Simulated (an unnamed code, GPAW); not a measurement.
# Reading EPR parameters

A crystal has the composition Cs2MF4, where M is a 4d element. A calculation (PBEsol+U, spin-orbit coupling in second variation, the unnamed code) gives:

- S: 1/2
- g, averaged over the cell's ions: 2.1047, 2.2099, 2.2117
- moment in its sphere: 0.52 μB

**Question.** Which ion is it, and why?

The crystal is Cs2AgF4, space group Cmce. The spin sits on Ag, with 6 F at 2.11 to 2.44 Å round it. With the usual charges of the other elements M must be +2. High-spin ions of that charge with S = 1/2 are d9 and d1, Ag and Y; the sign of the g shift picks Ag²⁺ d⁹. Low-spin ions are left aside. The shift is positive: in a shell more than half full the orbital moment adds to the spin.

Measured cost: 65 s on 4 threads of AMD EPYC 9R14 (Zen 4), shared host (unnamed code, SCF and magnetic anisotropy, PBEsol+U, spin-polarised, Cs2AgF4, 14 atoms, k-mesh 3×3×3, cutoff 420 eV).

[Hosts, paths, dates, database ids (printed as entryN), source tags and the programs' standing remarks are cut or masked in the printed files.]
